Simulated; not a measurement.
**Charge state 0 of Si_Al in AlN (F-43m)**

Wanted: the geometry of Si_Al at charge 0 in AlN (F-43m), and the states that it brings. We take a cell of 54 host atoms with 1 Al taken out and 1 Si put in.

Main program and level: unnamed code; plane-wave PAW DFT, r2SCAN; relaxation and single points of a defect supercell.

## Step 1: Starting point

The cell holds 54 atoms: 26 Al, 27 N and 1 Si. Its edges and angles: a = 9.269 Å, b = 9.269 Å, c = 9.269 Å, α = 60.0°, β = 60.0°, γ = 60.0°. It derives from AlN (space group F-43m). Nearest the centre at fractional (0.333, 0.667, 0.667): Si35 at 0.00 Å, N34 at 1.89 Å, N30 at 1.89 Å, N18 at 1.89 Å, N36 at 1.89 Å, Al23 at 3.09 Å, Al31 at 3.09 Å, Al5 at 3.09 Å.

Structure file:

```xyz
54
Lattice="0.0000 6.5542 6.5542 6.5542 0.0000 6.5542 6.5542 6.5542 0.0000" Properties=species:S:1:pos:R:3 pbc="T T T"
Al    0.0000    0.0000    0.0000
N     1.0924    1.0924    1.0924
Al    2.1847    2.1847    0.0000
N     3.2771    3.2771    1.0924
Al    4.3695    4.3695    0.0000
N     5.4618    5.4618    1.0924
Al    2.1847    0.0000    2.1847
N     3.2771    1.0924    3.2771
Al    4.3695    2.1847    2.1847
N     5.4618    3.2771    3.2771
Al    6.5542    4.3695    2.1847
N     7.6466    5.4618    3.2771
Al    4.3695    0.0000    4.3695
N     5.4618    1.0924    5.4618
Al    6.5542    2.1847    4.3695
N     7.6466    3.2771    5.4618
Al    8.7389    4.3695    4.3695
N     9.8313    5.4618    5.4618
Al    0.0000    2.1847    2.1847
N     1.0924    3.2771    3.2771
Al    2.1847    4.3695    2.1847
N     3.2771    5.4618    3.2771
Al    4.3695    6.5542    2.1847
N     5.4618    7.6466    3.2771
Al    2.1847    2.1847    4.3695
N     3.2771    3.2771    5.4618
Al    4.3695    4.3695    4.3695
N     5.4618    5.4618    5.4618
Al    6.5542    6.5542    4.3695
N     7.6466    7.6466    5.4618
Al    4.3695    2.1847    6.5542
N     5.4618    3.2771    7.6466
Al    6.5542    4.3695    6.5542
N     7.6466    5.4618    7.6466
Si    8.7389    6.5542    6.5542
N     9.8313    7.6466    7.6466
Al    0.0000    4.3695    4.3695
N     1.0924    5.4618    5.4618
Al    2.1847    6.5542    4.3695
N     3.2771    7.6466    5.4618
Al    4.3695    8.7389    4.3695
N     5.4618    9.8313    5.4618
Al    2.1847    4.3695    6.5542
N     3.2771    5.4618    7.6466
Al    4.3695    6.5542    6.5542
N     5.4618    7.6466    7.6466
Al    6.5542    8.7389    6.5542
N     7.6466    9.8313    7.6466
Al    4.3695    4.3695    8.7389
N     5.4618    5.4618    9.8313
Al    6.5542    6.5542    8.7389
N     7.6466    7.6466    9.8313
Al    8.7389    8.7389    8.7389
N     9.8313    9.8313    9.8313
```

The host's dielectric constants go in as inputs: 4.64 for the electrons alone, 8.51 with the ions, computed on the host (DFPT, PBEsol, on the r2SCAN cell), and a cell off the functional's own equilibrium shifts the ionic part.

The cell's shortest repeat is 9.3 Å.

Spin is on, and the cell's moment is fixed at 1 μB.

## Step 2: Relaxation, r2SCAN

Each atom starts 0.05 Å or so off its site in a random direction: a symmetric start keeps its symmetry, and would miss off-centre moves and Jahn–Teller distortions. Forces are taken at one point at (¼, ¼, ¼). The electron count is odd, so at least one spin is unpaired; this run locks the moment at 1 μB.

The input, q0_M1.relax/input.yaml:

```yaml
crystal:
  lattice:
    - [0.0, 6.55418986, 6.55418986]
    - [6.55418986, 0.0, 6.55418986]
    - [6.55418986, 6.55418986, 0.0]
  atoms:
    - { symbol: Al, position: [0.0, 0.0, 0.0] }
    - { symbol: "N", position: [0.08333333, 0.08333333, 0.08333333] }
    - { symbol: Al, position: [0.0, 0.0, 0.33333333] }
    - { symbol: "N", position: [0.08333333, 0.08333333, 0.41666667] }
    - { symbol: Al, position: [0.0, 0.0, 0.66666667] }
    - { symbol: "N", position: [0.08333333, 0.08333333, 0.75] }
    - { symbol: Al, position: [0.0, 0.33333333, 0.0] }
    - { symbol: "N", position: [0.08333333, 0.41666667, 0.08333333] }
    - { symbol: Al, position: [0.0, 0.33333333, 0.33333333] }
    - { symbol: "N", position: [0.08333333, 0.41666667, 0.41666667] }
    - { symbol: Al, position: [0.0, 0.33333333, 0.66666667] }
    - { symbol: "N", position: [0.08333333, 0.41666667, 0.75] }
    - { symbol: Al, position: [0.0, 0.66666667, 0.0] }
    - { symbol: "N", position: [0.08333333, 0.75, 0.08333333] }
    - { symbol: Al, position: [0.0, 0.66666667, 0.33333333] }
    - { symbol: "N", position: [0.08333333, 0.75, 0.41666667] }
    - { symbol: Al, position: [0.0, 0.66666667, 0.66666667] }
    - { symbol: "N", position: [0.08333333, 0.75, 0.75] }
    - { symbol: Al, position: [0.33333333, 0.0, 0.0] }
    - { symbol: "N", position: [0.41666667, 0.08333333, 0.08333333] }
    - { symbol: Al, position: [0.33333333, 0.0, 0.33333333] }
    - { symbol: "N", position: [0.41666667, 0.08333333, 0.41666667] }
    - { symbol: Al, position: [0.33333333, 0.0, 0.66666667] }
    - { symbol: "N", position: [0.41666667, 0.08333333, 0.75] }
    - { symbol: Al, position: [0.33333333, 0.33333333, 0.0] }
    - { symbol: "N", position: [0.41666667, 0.41666667, 0.08333333] }
    - { symbol: Al, position: [0.33333333, 0.33333333, 0.33333333] }
    - { symbol: "N", position: [0.41666667, 0.41666667, 0.41666667] }
    - { symbol: Al, position: [0.33333333, 0.33333333, 0.66666667] }
    - { symbol: "N", position: [0.41666667, 0.41666667, 0.75] }
    - { symbol: Al, position: [0.33333333, 0.66666667, 0.0] }
    - { symbol: "N", position: [0.41666667, 0.75, 0.08333333] }
    - { symbol: Al, position: [0.33333333, 0.66666667, 0.33333333] }
    - { symbol: "N", position: [0.41666667, 0.75, 0.41666667] }
    - { symbol: Si, position: [0.33333333, 0.66666667, 0.66666667] }
    - { symbol: "N", position: [0.41666667, 0.75, 0.75] }
    - { symbol: Al, position: [0.66666667, 0.0, 0.0] }
    - { symbol: "N", position: [0.75, 0.08333333, 0.08333333] }
    - { symbol: Al, position: [0.66666667, 0.0, 0.33333333] }
    - { symbol: "N", position: [0.75, 0.08333333, 0.41666667] }
    - { symbol: Al, position: [0.66666667, 0.0, 0.66666667] }
    - { symbol: "N", position: [0.75, 0.08333333, 0.75] }
    - { symbol: Al, position: [0.66666667, 0.33333333, 0.0] }
    - { symbol: "N", position: [0.75, 0.41666667, 0.08333333] }
    - { symbol: Al, position: [0.66666667, 0.33333333, 0.33333333] }
    - { symbol: "N", position: [0.75, 0.41666667, 0.41666667] }
    - { symbol: Al, position: [0.66666667, 0.33333333, 0.66666667] }
    - { symbol: "N", position: [0.75, 0.41666667, 0.75] }
    - { symbol: Al, position: [0.66666667, 0.66666667, 0.0] }
    - { symbol: "N", position: [0.75, 0.75, 0.08333333] }
    - { symbol: Al, position: [0.66666667, 0.66666667, 0.33333333] }
    - { symbol: "N", position: [0.75, 0.75, 0.41666667] }
    - { symbol: Al, position: [0.66666667, 0.66666667, 0.66666667] }
    - { symbol: "N", position: [0.75, 0.75, 0.75] }
  host:
    repeats: [3, 3, 3]
    atoms:
      - { symbol: Al, position: [0.0, 0.0, 0.0] }
      - { symbol: "N", position: [0.25, 0.25, 0.25] }
basis:
  ecutwfc: 500
  xc_grid: 2
hamiltonian:
  xc: r2scan
  pseudopotentials: { kind: paw, paw: { folder: soft_1 } }
kpoints:
  mp_grid: { grid: [1, 1, 1], shift: [0.25, 0.25, 0.25] }
magnetization:
  spin_polarized: true
  initial_magnetization: 1
  spin_locking: { lock_magnetization: hard }
scf:
  occupations: { method: fixed }
  max_iter: 100
output:
  forces: true
  charged_corrections:
    epsilon: 4.64
    static_epsilon: 8.51
    defect_position: [0.333333, 0.666667, 0.666667]
relax:
  f_tol: 0.02
  max_steps: 80
  random_displacement: { amplitude: 0.05, seed: 62 }
checkpoint:
  write: "../q0_M1.relax.run"
  compress: false
  write_wavefunctions: true
  write_every: 100000
```

Command:

```
> dft run input.yaml --threads 4 --pin off --max-ram 7536MiB --backend cpu --events-out ev --progress --plain --runs-dir out
```

Numbers of over 12 decimals in the logs are rounded to 6 here.

Output:

```text
[... repeated set-up lines and file paths are left out, and long positions are rounded to six places ...]
Warning: This run holds its total moment fixed (magnetization.spin_locking.lock_magnetization: hard) and mixes its density by anderson or broyden (scf.mixing.algorithm, typed or taken by auto). [...]
Engine: dft, aarch64-unknown-linux-gnu
Pseudopotentials: kind: paw
Pseudopotential: Al, paw, valence charge 3, recommended cutoff 500 eV (meta_gga), soft_1/Al.paw
Pseudopotential: N, paw, valence charge 5, recommended cutoff 500 eV (meta_gga), soft_1/N.paw
Pseudopotential: Si, paw, valence charge 4, recommended cutoff 500 eV (meta_gga), soft_1/Si.paw
Functional definition: r2SCAN
  parameter k0 = 0.174
  parameter k1 = 0.065
  parameter a1 = 4.9479
  exchange = r2scan_x(k0 = k0, k1 = k1, a1 = a1)
  correlation = r2scan_c
Crystal: 54 atoms, lattice volume = 563.102 Å³
Basis set: ecut = 500 eV, 14331 PW (Γ), exchange–correlation on 144×144×144 points (8 copies of the dense FFT grid, shifted against one another)
Bands: 163, of which v1, the nominal top of the filled ones, is band 109 counted from 1 (108 counted from 0)
Symmetry: 1 space group operations
k-points: 1
Non-local potential: Al, projectors of the file, l = 0: 2, l = 1: 2, l = 2: 1
Non-local potential: N, projectors of the file, l = 0: 2, l = 1: 2, l = 2: 1
Non-local potential: Si, projectors of the file, l = 0: 2, l = 1: 2, l = 2: 1
PAW form: soft (Blöchl's): semilocal exchange-correlation on the pseudo side does not see the compensation charge
PAW frozen core: Al, regenerated for the run's functional (the file was generated under x = pbe(κ = 0.804, μ = 0.219515), c = pbe(β = 0.066725))
PAW frozen core: N, regenerated for the run's functional (the file was generated under x = pbe(κ = 0.804, μ = 0.219515), c = pbe(β = 0.066725))
PAW frozen core: Si, regenerated for the run's functional (the file was generated under x = pbe(κ = 0.804, μ = 0.219515), c = pbe(β = 0.066725))
PAW one-centre angular grid: Al, 302 points (default); XC on 160 Gauss nodes
PAW one-centre angular grid: N, 302 points (default); XC on 160 Gauss nodes
PAW one-centre angular grid: Si, 302 points (default); XC on 160 Gauss nodes
Initial density: superposition of atomic densities (chi_scale 0.1, normalization cell, long waves kept (reshape's long-wave potential 0.02 eV rms))
Starting moments: Σ|m| = 1 μB on 54 of 54 sites
Initial wavefunctions: pseudopotential atomic-orbital guess
Functional: x = r2scan, c = r2scan; τ floored in thin density (d = 2e-4 eV/Å³)
SCF iter   1: F=—  HF=-25188.137833 eV  |F-HF|=—  |Δ(HF+E_count)|=         —  Δρ=6.84e-2 (↑6.81e-2 ↓6.84e-2)  dr2=1.31e2  dr2_τ=3.72e0  dr2_m=4.89e-3  M=1.000 μB ∫|m|=1.001 μB  β_m=1.20  ethr=3.10e-3  ⟨swp⟩=5.0  Hψ=1084  notcnv=0  defer=102
preconditioner: auto → Resta (q_TF=auto, 2.327 Å⁻¹)  ε∞=3.3  [insulator: Δε(μ)=0.707 eV  Ē_g=15.303 eV  n_scr=112 (ndim 8)  ℏωp=23.1 eV  f_vac=0.000  ε∞_Penn≈3.3]
spin=Collinear: Resta preconditioning applied to the charge; magnetization (m = ρ↑ − ρ↓) channel mixes plain (no charge-response kernel on spin).
SCF iter   2: F=—  HF=-25162.118044 eV  |F-HF|=—  |Δ(HF+E_count)|=    2.60e1  Δρ=3.52e-2 (↑3.52e-2 ↓3.52e-2)  dr2=3.50e1  dr2_τ=2.89e-1  dr2_m=4.49e-3  M=1.000 μB ∫|m|=1.066 μB  β_m=1.20  ethr=3.10e-3  ⟨swp⟩=3.0  Hψ=575  notcnv=0  defer=103  κ⁻¹=1.0e0(r=1)
SCF iter   3: F=—  HF=-25158.275048 eV  |F-HF|=—  |Δ(HF+E_count)|=    3.84e0  Δρ=1.84e-2 (↑1.84e-2 ↓1.78e-2)  dr2=4.48e0  dr2_τ=4.79e-2  dr2_m=1.26e-2  M=1.000 μB ∫|m|=1.129 μB  β_m=1.20  ethr=3.10e-3  ⟨swp⟩=3.0  Hψ=570  notcnv=0  defer=104  κ⁻¹=5.9e-2(r=2)
SCF iter   4: F=—  HF=-25158.816342 eV  |F-HF|=—  |Δ(HF+E_count)|=   5.41e-1  Δρ=1.23e-2 (↑1.23e-2 ↓1.22e-2)  dr2=1.87e0  dr2_τ=2.38e-2  dr2_m=7.13e-4  M=1.000 μB ∫|m|=1.145 μB  β_m=1.20  ethr=2.06e-3  ⟨swp⟩=2.0  Hψ=350  notcnv=0  defer=102  κ⁻¹=6.1e-3(r=3)
SCF iter   5: F=—  HF=-25158.935388 eV  |F-HF|=—  |Δ(HF+E_count)|=   1.19e-1  Δρ=2.07e-3 (↑1.68e-3 ↓2.07e-3)  dr2=3.63e-2  dr2_τ=1.18e-3  dr2_m=6.89e-3  M=1.000 μB ∫|m|=1.142 μB  β_m=1.20  ethr=8.62e-4  ⟨swp⟩=2.0  Hψ=397  notcnv=0  defer=104  κ⁻¹=7.7e-4(r=4)
SCF iter   6: F=—  HF=-25158.978506 eV  |F-HF|=—  |Δ(HF+E_count)|=   4.31e-2  Δρ=1.10e-3 (↑1.10e-3 ↓1.00e-3)  dr2=2.70e-2  dr2_τ=2.32e-4  dr2_m=5.12e-4  M=1.000 μB ∫|m|=1.125 μB  β_m=1.20  ethr=1.67e-5  ⟨swp⟩=3.0  Hψ=507  notcnv=0  defer=105  κ⁻¹=1.2e-4(r=5)
SCF iter   7: F=—  HF=-25158.978339 eV  |F-HF|=—  |Δ(HF+E_count)|=   1.67e-4  Δρ=6.84e-4 (↑6.71e-4 ↓6.84e-4)  dr2=7.38e-3  dr2_τ=1.21e-4  dr2_m=1.23e-4  M=1.000 μB ∫|m|=1.132 μB  β_m=1.20  ethr=1.25e-5  ⟨swp⟩=3.0  Hψ=398  notcnv=0  defer=105  κ⁻¹=5.9e-5(r=6)
SCF iter   8: F=—  HF=-25158.979369 eV  |F-HF|=—  |Δ(HF+E_count)|=   1.03e-3  Δρ=3.47e-4 (↑3.47e-4 ↓3.09e-4)  dr2=1.52e-3  dr2_τ=2.02e-5  dr2_m=3.94e-5  M=1.000 μB ∫|m|=1.128 μB  β_m=1.20  ethr=3.40e-6  ⟨swp⟩=2.0  Hψ=501  notcnv=0  defer=105  κ⁻¹=8.5e-6(r=7)
SCF iter   9: F=—  HF=-25158.979806 eV  |F-HF|=—  |Δ(HF+E_count)|=   4.37e-4  Δρ=1.77e-4 (↑1.77e-4 ↓1.76e-4)  dr2=5.01e-4  dr2_τ=5.02e-6  dr2_m=1.02e-5  M=1.000 μB ∫|m|=1.125 μB  β_m=1.20  ethr=7.03e-7  ⟨swp⟩=2.0  Hψ=421  notcnv=0  defer=105  κ⁻¹=2.8e-6(r=8)
[...]
relax step   2: F+E_penalty+E_count = -25160.56353597 eV  Δ(F+E_penalty+E_count) = -1.584e0 eV  max|allowed force component| = 1.174e0 eV/Å  Δτ_max = 0.1350 Å  (8 SCF iters, dr2 threshold 1.00e-4 eV, accepted)
relax step   3: F+E_penalty+E_count = -25161.13840555 eV  Δ(F+E_penalty+E_count) = -5.749e-1 eV  max|allowed force component| = 4.353e-1 eV/Å  Δτ_max = 0.0726 Å  (8 SCF iters, dr2 threshold 8.62e-5 eV, accepted)
relax step   4: F+E_penalty+E_count = -25161.18076319 eV  Δ(F+E_penalty+E_count) = -4.236e-2 eV  max|allowed force component| = 1.740e-1 eV/Å  Δτ_max = 0.0353 Å  (7 SCF iters, dr2 threshold 2.60e-5 eV, accepted)
relax step   5: F+E_penalty+E_count = -25161.18587562 eV  Δ(F+E_penalty+E_count) = -5.112e-3 eV  max|allowed force component| = 4.867e-2 eV/Å  Δτ_max = 0.0150 Å  (7 SCF iters, dr2 threshold 4.16e-6 eV, accepted)
[...]
relax step   6: F+E_penalty+E_count = -25161.18630731 eV  Δ(F+E_penalty+E_count) = -4.317e-4 eV  max|allowed force component| = 1.684e-2 eV/Å  Δτ_max = 0.0055 Å  (8 SCF iters, accepted)
NSCF: frozen V_eff on 1 k-points
the band table was solved once a step of the walk had ended and its energy, with any forces and stress, was formed, with the checks that follow a solve (1898 applications of the Hamiltonian). They found nothing against the state; [...]
iter 1 solved again at ethr=1.09e-12 eV; its pass at ethr=3.10e-3 eV (dr2=2.36e-9 eV) is discarded
SCF iter   1: F=—  HF=-25161.186307 eV  |F-HF|=—  |Δ(HF+E_count)|=         —  Δρ=3.86e-7 (↑3.86e-7 ↓3.74e-7)  dr2=2.36e-9  dr2_τ=1.91e-11  dr2_m=1.83e-11  M=1.000 μB ∫|m|=1.103 μB  β_m=1.20  ethr=1.09e-12  ⟨swp⟩=2.0  Hψ=1127  notcnv=0
SCF iter   2: F=-25161.186307 eV  HF=-25161.186307 eV  |F-HF|=1.89e-10  |Δ(HF+E_count)|=  2.62e-10  Δρ=2.81e-7 (↑2.79e-7 ↓2.81e-7)  dr2=1.34e-9  dr2_τ=8.57e-12  dr2_m=4.93e-13  M=1.000 μB ∫|m|=1.103 μB  ethr=1.09e-12  ⟨swp⟩=2.0  Hψ=420  notcnv=0
SCF 7 converged in 2 iterations: F = -25161.186307 eV  dr2 = 1.34e-9
NSCF: frozen V_eff on 1 k-points
the band table was solved once a step of the walk had ended and its energy, with any forces and stress, was formed, with the checks that follow a solve (1286 applications of the Hamiltonian). They found nothing against the state; [...]
SCF converged after 2 iterations
Stability not checked: this state was not tested for a lower state beside it, because the mixer in use, unlike msr1, does not test its closes by its own steps (another_mixer; see scf.mixing.algorithm and scf.lower_state_search)
Magnetization: 1.0000 μB (109.0000 up, 108.0000 down)
Absolute magnetization: 1.1036 μB (∫|ρ↑−ρ↓|, with the PAW one-centre terms)
Spin contamination: 0.0040 ħ² per cell (⟨S²⟩ above its minimum at these occupations)
Per-site moments (μB) at R_I (Å): [(0.00157203, 0.770962), (0.000143749, 0.776824), (0.00159696, 0.773577), [... 51 left out ...]
Free energy (F): -25161.186307 eV
Harris-Foulkes:  -25161.186307 eV  (|F-HF|=1.89e-10)
Internal energy: -25161.186307 eV  (E = F + TS)
E sigma→0 (E₀):  -25161.186307 eV
Fermi energy:    10.777819 (↑ 10.777819, ↓ 6.744794) eV
--- Per-component energies (eV) ---
  E_band       = 321.378315
  E_kinetic    = 4283.735365
  E_local      = -5700.369858  (includes V_loc(G=0)·N_el)
  E_nonlocal   = 1184.411960
  E_hartree    = 2122.952861
  E_xc         = -2616.097403
  E_vxc        = -3200.642730  (∫ρ·V_xc dr)
  E_paw        = -16377.477906  (= ΣΔE_a)
  E_vpaw       = -662.260164  (= ΣTr[D̂ρ^β])
  E_aug_tail   = -0.000158  (compensation charges beyond the density's cutoff)
  E_vtau       = 170.598116  (kinetic-family band-sum trace: ∫τ·v_τ [+ j·A + Jᵃ·Aᵃ] dr)
  E_ewald      = -8055.903674
  E_core_change = -2.437493  (= ΣΔE_core)
  E_smearing   = -0.000000  (= −TS)
  E_closure    = 0.000000  (closes the sum)
  Σ components = -25161.186307   (vs F -25161.186307, Δ=0.00e0)
--- Forces (eV/Å), atoms counted from 1 ---
  atom   1  Al     0.00017612     0.00257236     0.00188064
  atom   2  N      0.00061064    -0.00177772    -0.00064073
  [... 2 atoms left out ...]
  atom   5  Al    -0.00420927     0.00578391     0.00259342
  [... 7 atoms left out ...]
  atom  13  Al    -0.00104887    -0.00536618     0.00459038
  [... 4 atoms left out ...]
  atom  18  N      0.00154426    -0.00023323    -0.00116965
  [... 4 atoms left out ...]
  atom  23  Al    -0.00263861    -0.00264660    -0.00663391
  [... 6 atoms left out ...]
  atom  30  N      0.01116781    -0.01689133     0.01166023
  atom  31  Al     0.00131836    -0.00488356     0.00229799
  [... 2 atoms left out ...]
  atom  34  N      0.00083648    -0.00611023     0.00641415
  atom  35  Si    -0.00834711     0.01061537    -0.01035522
  atom  36  N      0.00321288    -0.00004770     0.00450572
  [... 16 atoms left out ...]
  atom  53  Al    -0.00179386    -0.00533473     0.00062936
  [... 1 atom left out ...]
  max |Σ_I F_I| component: 1.42e-2 eV/Å
--- Band table (eV) ---
  k-point 0 ↑: bands = ["-9.1978", "-8.4376", "-8.0082", "-7.8966", [... 155 left out ...] "17.9222", "18.3676", "18.5096", "18.5240"]
  k-point 0 ↓: bands = ["-9.1394", "-8.4056", "-7.9851", "-7.8598", [... 155 left out ...] "17.9392", "18.5274", "18.5656", "18.5659"]
--- Relaxed structure (6 steps of the walk, 6 accepted, 0 SCFs on fresh bases) ---
  F+E_penalty+E_count = -25161.18630731 eV   max|allowed force component| = 1.684e-2 eV/Å
  atoms:
    - { symbol: Al, position: [-0.001485, 0.000805, 0.000932] }
    - { symbol: N, position: [0.082872, 0.083063, 0.083850] }
    [... 2 atoms left out ...]
    - { symbol: Al, position: [0.010484, -0.001984, 0.662161] }
    [... 7 atoms left out ...]
    - { symbol: Al, position: [-0.000867, 0.664078, 0.002534] }
    [... 4 atoms left out ...]
    - { symbol: N, position: [0.091055, 0.742134, 0.750591] }
    [... 4 atoms left out ...]
    - { symbol: Al, position: [0.327809, -0.001915, 0.661998] }
    [... 6 atoms left out ...]
    - { symbol: N, position: [0.409609, 0.436799, 0.743791] }
    - { symbol: Al, position: [0.332837, 0.664414, 0.002306] }
    [... 2 atoms left out ...]
    - { symbol: N, position: [0.416379, 0.742096, 0.425294] }
    - { symbol: Si, position: [0.326836, 0.684145, 0.661044] }
    - { symbol: N, position: [0.415966, 0.741742, 0.750197] }
    [... 16 atoms left out ...]
    - { symbol: Al, position: [0.668077, 0.664432, 0.667045] }
    [... 1 atom left out ...]
```

It took 2.2 min on 4 threads of Arm Neoverse V1, shared host; peak memory 1.8 GiB; 8.6 min of CPU time.

The steps of the relaxation:

```csv
step,energy less that of the first step (eV),largest force component (eV/Å)
1,0.0000,2.3295
2,-1.5836,1.1744
3,-2.1584,0.4353
4,-2.2008,0.1740
5,-2.2059,0.0487
6,-2.2063,0.0168
```

The atoms that moved most (Å, from the sites as typed, ahead of the random displacement, the mean shift of all atoms taken out):

```csv
atom,dx,dy,dz,length
N30,0.089,-0.084,0.089,0.151
Si35,0.075,-0.076,0.075,0.131
Al23,-0.045,-0.064,-0.045,0.091
Al21,0.060,0.042,-0.045,0.086
Al5,-0.045,0.042,0.059,0.085
N36,-0.055,0.000,-0.055,0.078
N34,0.002,0.058,-0.050,0.077
N18,-0.050,0.057,0.002,0.076
```

The largest force component ends at 0.0168 eV/Å, within the tolerance of 0.02 eV/Å. The energy fell by 2.21 eV, counted from the randomly displaced start.

Neighbours of Si35 at the end:

```csv
atom,distance (Å)
N34,1.792
N18,1.792
N36,1.793
N30,1.872
Al23,2.919
Al21,2.921
Al5,2.921
Al17,3.103
Al53,3.103
Al33,3.103
Al31,3.103
Al51,3.105
Al13,3.105
```

(Continued in part 2 of 2.)

[Logs are printed without paths, hosts, clocks, repeated set-up lines and the standing remarks that a program may print on its own settings, such as how far it seeks lower states.]

[Hosts, paths, dates, database ids (printed as entryN), source tags and the programs' standing remarks are cut or masked in the printed files.]

[A defect's name tells the site on which it was built; relaxed atoms can leave that site.]

[For some hosts the program warned that the k-mesh of the response run may be too coarse for force constants and the static dielectric constant; such warnings are not shown here.]
